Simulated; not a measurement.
**Where C_S puts its levels in the gap of MgSc2S4 (Fd-3m)**

Wanted: the transition levels of a substitutional impurity in MgSc2S4 (Fd-3m), from a cell of 56 host atoms with 1 S taken out and 1 C put in.

Calculated with an electronic-structure code; place-levels on PBEsol runs: charge-transition levels and formation energies with image-charge correction and potential alignment at the atomic sites.

## Step 1: Starting point

The cell holds 56 atoms: 8 Mg, 16 Sc, 31 S and 1 C. Its edges and angles: a = 10.581 Å, b = 10.581 Å, c = 10.581 Å, α = 90.0°, β = 90.0°, γ = 90.0°. It derives from MgSc2S4 (space group Fd-3m). Nearest the centre at fractional (0.383, 0.617, 0.617): C26 at 0.00 Å, Mg6 at 2.44 Å, Sc12 at 2.56 Å, Sc13 at 2.56 Å, Sc18 at 2.56 Å, S55 at 3.50 Å, S41 at 3.50 Å, S40 at 3.50 Å.

Known beforehand: the electronic dielectric constant, 6.61, and the static one, 15.67, from a response run on this crystal (DFPT, PBEsol) at that run's own cell.

The cell's shortest repeat is 10.6 Å.

## Step 2: Charge states

Levels follow from differences of total energies between charge states, each relaxed by itself.

Random displacements of about 0.05 Å break the site symmetry at the start, so that the relaxation can reach a distorted minimum if there is one. Forces are taken at one point at (¼, ¼, ¼). The cell holds 2 electrons more than the neutral one, with a uniform background that keeps it neutral on the whole.

The sampling was tested on the host first: at the k-points planned (1x1x1 shifted 0.25 0.25 0.25) its energy lies 0.000 eV an atom from the dense-mesh value, under the bound of 0.02 eV set for this test; that bounds the host's error, not the defect's.

One state's input; the others differ in charge, spin, start and seed, and in occupations where the table says so.

qm2.relax/input.yaml reads:

```yaml
crystal:
  lattice:
    - [10.58071308, 0.0, 0.0]
    - [0.0, 10.58071308, 0.0]
    - [0.0, 0.0, 10.58071308]
  atoms:
    - { symbol: Mg, position: [0.0, 0.0, 0.0] }
    - { symbol: Mg, position: [0.0, 0.5, 0.5] }
    - { symbol: Mg, position: [0.5, 0.0, 0.5] }
    - { symbol: Mg, position: [0.5, 0.5, 0.0] }
[... 1 atom line left out ...]
    - { symbol: Mg, position: [0.25, 0.75, 0.75] }
[... 5 atom lines left out ...]
    - { symbol: Sc, position: [0.625, 0.625, 0.625] }
    - { symbol: Sc, position: [0.375, 0.375, 0.625] }
[... 4 atom lines left out ...]
    - { symbol: Sc, position: [0.375, 0.625, 0.375] }
[... 7 atom lines left out ...]
    - { symbol: C, position: [0.38308278, 0.61691722, 0.61691722] }
[... 2 atom lines left out ...]
    - { symbol: S, position: [0.36691722, 0.36691722, 0.86691722] }
    - { symbol: S, position: [0.36691722, 0.86691722, 0.36691722] }
[... 7 atom lines left out ...]
    - { symbol: S, position: [0.11691722, 0.61691722, 0.88308278] }
[... 1 atom line left out ...]
    - { symbol: S, position: [0.61691722, 0.61691722, 0.38308278] }
    - { symbol: S, position: [0.38308278, 0.38308278, 0.38308278] }
    - { symbol: S, position: [0.38308278, 0.88308278, 0.88308278] }
[... 2 atom lines left out ...]
    - { symbol: S, position: [0.13308278, 0.36691722, 0.63308278] }
[... 2 atom lines left out ...]
    - { symbol: S, position: [0.63308278, 0.86691722, 0.63308278] }
[... 1 atom line left out ...]
    - { symbol: S, position: [0.13308278, 0.63308278, 0.36691722] }
[... 1 atom line left out ...]
    - { symbol: S, position: [0.63308278, 0.63308278, 0.86691722] }
[... 1 atom line left out ...]
    - { symbol: S, position: [0.11691722, 0.88308278, 0.61691722] }
    - { symbol: S, position: [0.61691722, 0.38308278, 0.61691722] }
    - { symbol: S, position: [0.61691722, 0.88308278, 0.11691722] }
  host:
    repeats: [1, 1, 1]
    atoms:
      - { symbol: Mg, position: [0.0, 0.0, 0.0] }
      - { symbol: Mg, position: [0.0, 0.5, 0.5] }
      # ... 54 more atoms of the perfect host
total_charge: -2
basis:
  ecutwfc: 420
  xc_grid: 2
hamiltonian:
  xc: pbesol
kpoints:
  mp_grid: { grid: [1, 1, 1], shift: [0.25, 0.25, 0.25] }
scf:
  occupations: { method: fixed }
  max_iter: 60
output:
  forces: true
  charged_corrections:
    epsilon: 6.61
    static_epsilon: 15.67
    defect_position: [0.383083, 0.616917, 0.616917]
relax:
  f_tol: 0.02
  max_steps: 80
  random_displacement: { amplitude: 0.05, seed: 5921 }
checkpoint:
  write: "../qm2.relax.run"
  compress: false
  write_wavefunctions: true
  write_every: 100000
```

Started as:

```console
$ dft run input.yaml --threads 4 --pin off --max-ram 7536MiB --backend cpu --events-out ev --progress --plain --runs-dir out
```

Defect states can disperse in a cell of this size, so the energy is taken again at a 2×2×2 shifted mesh, on the relaxed structure.

The run of this state that the levels use, under PBEsol:

qm2.point/input.yaml reads:

```yaml
crystal:
  checkpoint: "../qm2.relax.run"
  host: checkpoint
total_charge: -2
basis:
  ecutwfc: 420
  xc_grid: 2
hamiltonian:
  xc: pbesol
kpoints:
  mp_grid: { grid: [2, 2, 2], shift: [0.5, 0.5, 0.5] }
scf:
  occupations: { method: fermi_dirac, width: 0.01 }
  max_iter: 60
output:
  forces: true
  eigenvalues: true
  charged_corrections:
    epsilon: 6.61
    static_epsilon: 15.67
    defect_position: [0.383083, 0.616917, 0.616917]
  eigenstates: { localisation: true }
  populations: true
checkpoint:
  read: "../qm2.relax.run"
  write: "../qm2.point.run"
  compress: false
  write_wavefunctions: false
  write_every: 100000
```

Relaxations under PBEsol at one point at (¼, ¼, ¼); times on 4 threads of Intel Xeon 6975P-C (Granite Rapids), shared host:

```csv
charge,moment (μB),occupations,outcome,steps,largest displacement against the far atoms (Å),time
−2,0,fixed,converged,8,0.54,75 s
−1,1,fixed,converged,7,0.45,2.3 min
0,0,fixed,not converged,-,-,33 s
0,0,fermi-dirac,converged,7,0.46,1.7 min
0,2,fixed,converged,6,0.34,1.9 min
```

Single points under PBEsol at a 2×2×2 shifted mesh; times on 4 threads of Intel Xeon 6975P-C (Granite Rapids), shared host:

```csv
charge,moment (μB),occupations,outcome,time
−2,0,fermi-dirac,converged,53 s
−1,1,fermi-dirac,converged,2.1 min
0,0,fermi-dirac,converged,89 s
0,2,fermi-dirac,converged,2.6 min
```

Distances (Å) from C26 to the nearest atoms after relaxation with PBEsol:

```csv
charge,moment (μB),1.,2.,3.,4.,5.,6.
−2,0,Sc 2.11,Sc 2.11,Sc 2.11,Mg 2.14,S 3.29,S 3.29
−1,1,Sc 2.18,Sc 2.19,Mg 2.21,Sc 2.24,S 3.30,S 3.30
0,0,Sc 2.22,Sc 2.22,Mg 2.22,Sc 2.26,S 3.29,S 3.29
0,2,Mg 2.25,Sc 2.35,Sc 2.35,Sc 2.36,S 3.37,S 3.37
```

## Step 3: place-levels, PBEsol

A charged cell interacts with its images and the background, and its potential has another zero than the host's. place-levels removes the first by a point-charge model, screened by the static dielectric constant since the ions have relaxed around the charge, and the second by comparing potentials at atoms far from the defect.

The host is a run of the defect-free crystal in the same cutoffs, grids and k-points, so that basis and sampling errors cancel in part in the differences. Its band edges come from a run of the primitive cell that searches the zone for them. Chemical potentials are energies per atom of S (S12 rings, Pnnm, not the stable S8 form) and C (diamond), run with the same functional and cutoff. Carbon is taken as diamond, which semilocal functionals can put about 0.1 eV an atom over graphite.

levels.point.yaml reads:

```yaml
host:
  run: host.point.run
  levels_from: { run: edges.point.run }
states: [qm2.point.run, qm1_M1.point.run, q0.point.run, q0_M2.point.run]
geometry_from:
  qm2.point.run: qm2.relax.run
  qm1_M1.point.run: qm1_M1.relax.run
  q0.point.run: q0.relax_smeared.run
  q0_M2.point.run: q0_M2.relax.run
  host.point.run: host.relax.run
chemical_potentials:
  S:
    energy: -884.879081
    dataset: "<sha256 of the dataset>"
  C:
    energy: -246.667945
    dataset: <sha256 of the dataset>
epsilon: 6.61
static_epsilon: 15.67
vertical:
  - { from: qm2.point.run, to: qm2.point_neutral.run }
  - { from: qm1_M1.point.run, to: qm1_M1.point_neutral.run }
```

Started as:

```console
$ dft place-levels levels.point.yaml -- --threads 4 --pin off --max-ram 7536MiB
```

Numbers of over 12 decimals in the logs are rounded to 6 here.

The program printed:

```text
[... repeated set-up lines and file paths are left out, and long positions are rounded to six places ...]
(0/-1) 0.448 eV above the valence edge, 1.016 eV under the conduction edge
(-1/-2) 0.766 eV above the valence edge, 0.698 eV under the conduction edge
formation energy of charge 0: +6.479 eV with the Fermi level at the valence edge
formation energy of charge -1: +6.927 eV with the Fermi level at the valence edge
formation energy of charge -2: +7.693 eV with the Fermi level at the valence edge
vertical -2 to 0: no energy, since no alignment is typed
  the change from vertical[0].from (qm2.point.run) to vertical[0].to (qm2.point_neutral.run): by its potential at epsilon 6.61 it stands at 0.393 0.606 0.607, with an rms radius of about 4.4 Å (2.6 2.6 2.6 Å across the planes of the cell's vectors); [...]
vertical -1 to 0: no energy, since no alignment is typed
  the change from vertical[1].from (qm1_M1.point.run) to vertical[1].to (qm1_M1.point_neutral.run): by its potential at epsilon 6.61 it stands at 0.339 0.616 0.609, with an rms radius of about 5.1 Å (3.1 2.9 2.9 Å across the planes of the cell's vectors); [...]
  edges by pbesol of host.levels_from (edges.point.run), its mesh sampled to repeats of 37.41 Å (the valence edge +0.133 eV and the conduction edge -0.382 eV from those of the host's own run), gap 1.464 eV; the host is sampled to repeats of 29.93 Å
  the defect's cells are sampled to repeats of 29.93 Å, like sampling
  charge 0: +0.000 eV for its dipole among its images, +0.000 omitted
  charge -1: -76846.0656 eV with its correction of +0.221 eV, at epsilon 15.67, aligned at sites: -0.0977 eV, mean over 29 atomic sites at or beyond 5.29 Å from the defect at [0.3831, 0.6169, 0.6169], with +0.000152 for the charge's moments and without [...]
  charge -2: -76839.3731 eV with its correction of +0.673 eV, at epsilon 15.67, aligned at sites: -0.0903 eV, mean over 29 atomic sites at or beyond 5.29 Å from the defect at [0.3831, 0.6169, 0.6169], with +0.000000 for the charge's moments and without [...]
  charge 0: states[2] (q0.point.run) stands 0.322 eV higher, with a moment of 0.00 μB against 2.00
  states[2] (q0.point.run): levels filled in part (TS 0.010 eV): its energy is of no whole electron's
  of states[1] (qm1_M1.point.run): it parts from the run at its places by a charge that spreads by about 3.1 Å along one vector (1.8 Å or more is wide), by its potential at epsilon 6.61, taken for that of held ions (one typed too small widens it), where the [...]
  of states[0] (qm2.point.run): it parts from the run at its places by a charge that spreads by about 2.6 Å along one vector (1.8 Å or more is wide), by its potential at epsilon 6.61, taken for that of held ions (one typed too small widens it), where the cell [...]
  of states[2] (q0.point.run): its displacements don't fall off away from the defect: farther atoms stand 0.016 Å off the host's places. [...]
  of vertical[0].from (qm2.point.run): its displacements don't fall off away from the defect: farther atoms stand 0.02 Å off the host's places. [...]
  vertical[0].to (qm2.point_neutral.run): levels filled in part (TS 0.014 eV): its energy is of no whole electron's
  of vertical[0].to (qm2.point_neutral.run): its displacements don't fall off away from the defect: farther atoms stand 0.02 Å off the host's places. [...]
  of vertical[1].from (qm1_M1.point.run): its displacements don't fall off away from the defect: farther atoms stand 0.014 Å off the host's places. [...]
  vertical[1].to (qm1_M1.point_neutral.run): levels filled in part (TS 0.011 eV): its energy is of no whole electron's
  of vertical[1].to (qm1_M1.point_neutral.run): its displacements don't fall off away from the defect: farther atoms stand 0.014 Å off the host's places. [...]
```

Run time: 0.5 s. Hardware: 4 threads of Intel Xeon 6975P-C (Granite Rapids), shared host.

Levels between the charges placed, in eV above the valence top:

```csv
,gap (eV),(0/−1),(−1/−2)
PBEsol,1.46,0.45,0.77
```

Corrections by state:

```csv
charge,moment (μB),image terms and alignment (eV),band filling (eV),ε used,"over the lowest of its charge, as the program ranks them, band filling apart (eV)"
0,2.0,0.000,-,-,0.000
−1,1.0,0.221,-,15.67,0.000
−2,0.0,0.673,-,15.67,0.000
0,0.0,0.000,-,-,0.322
```

The charged structures listed were also run neutral, and place-levels reads from each pair, by the potential or the spins, how wide the charge is by which they differ; that can be the carrier of either run.

```csv
charge,rms radius (Å),spread where it is widest against the cell (Å),wide from (Å),reading
−1,5.1,3.07,1.83,wide
−2,4.4,2.57,1.83,wide
```

The neutral runs of these pairs need not share the spin of the lowest neutral state, and very wide values only mean spread over the cell.

From the program's caveats on the states, each cut to its opening words:

- charge −1 (1 μB): it parts from the run at its places by a charge that spreads by about 3.1 Å along one vector (1.8 Å or more is wide), by its potential at epsilon 6.61, taken [...]
- charge −1 (1 μB): its displacements don't fall off away from the defect: farther atoms stand 0.014 Å off the host's places
- charge −2: it parts from the run at its places by a charge that spreads by about 2.6 Å along one vector (1.8 Å or more is wide), by its potential at epsilon 6.61, taken [...]
- charge −2: its displacements don't fall off away from the defect: farther atoms stand 0.02 Å off the host's places
- charge 0: its displacements don't fall off away from the defect: farther atoms stand 0.016 Å off the host's places

Chemical potentials of the elements' reference phases, run alike. Formation energy by charge state (elemental references; gap 1.46 eV):

```csv
charge,at valence top (eV),at conduction bottom (eV),correction included (eV)
0,6.48,6.48,0.00
−1,6.93,5.46,0.22
−2,7.69,4.77,0.67
```

Fermi level (eV), lowest formation energy (eV) and a bar from the least value:
```
     0.00       6.48 ##############################
     0.13       6.48 ##############################
     0.27       6.48 ##############################
     0.40       6.48 ##############################
     0.53       6.40 #############################
     0.66       6.26 ##########################
     0.80       6.10 #######################
     0.93       5.83 ###################
     1.06       5.56 ##############
     1.20       5.30 #########
     1.33       5.03 #####
     1.46       4.77
```

## Step 4: What came out

```yaml
gap_of_the_host: 1.46 eV (PBEsol)
level_0_minus_1: 0.45 eV above the valence top
level_minus_1_minus_2: 0.77 eV above the valence top
lowest_of_the_charges_placed_just_above_the_valence_top_0p02_ev: 0
lowest_of_the_charges_placed_just_below_the_conduction_bottom_0p02_ev: −2
lowest_formation_energy_at_mid_gap_of_the_charges_run_elemental_references: 6.20 eV
```

In words: Of the charges placed (−2, −1 and 0), the lowest changes at 0.45 eV (0/−1) and 0.77 eV (−1/−2) above the valence top, in a gap of 1.46 eV. Charges above 0 and below −2 were not placed, so these runs say nothing of levels that involve them. States placed: 0 at 2 μB and 0 μB; −1 at 1 μB; −2 at 0 μB. Other spin states or structures, where not listed, weren't placed. C is taken at its element; compounds, which aren't counted here, bound the chemical potentials and would shift these formation energies. What this leaves open: PBEsol makes the gap too small and tends to spread out bound carriers; force components of up to 0.12 eV/Å remain in a run at the final settings.

[Logs are printed without paths, hosts, clocks, repeated set-up lines and the standing remarks that a program may print on its own settings, such as how far it seeks lower states.]

[Hosts, paths, dates, database ids (printed as entryN), source tags and the programs' standing remarks are cut or masked in the printed files.]

[Where a table of states has a column of steps, it counts the stored structures, which are thinned; the runs took as many ionic steps or more.]

[A defect's name tells the site on which it was built; relaxed atoms can leave that site.]

[For some hosts the program warned that the k-mesh of the response run may be too coarse for force constants and the static dielectric constant; such warnings are not shown here.]
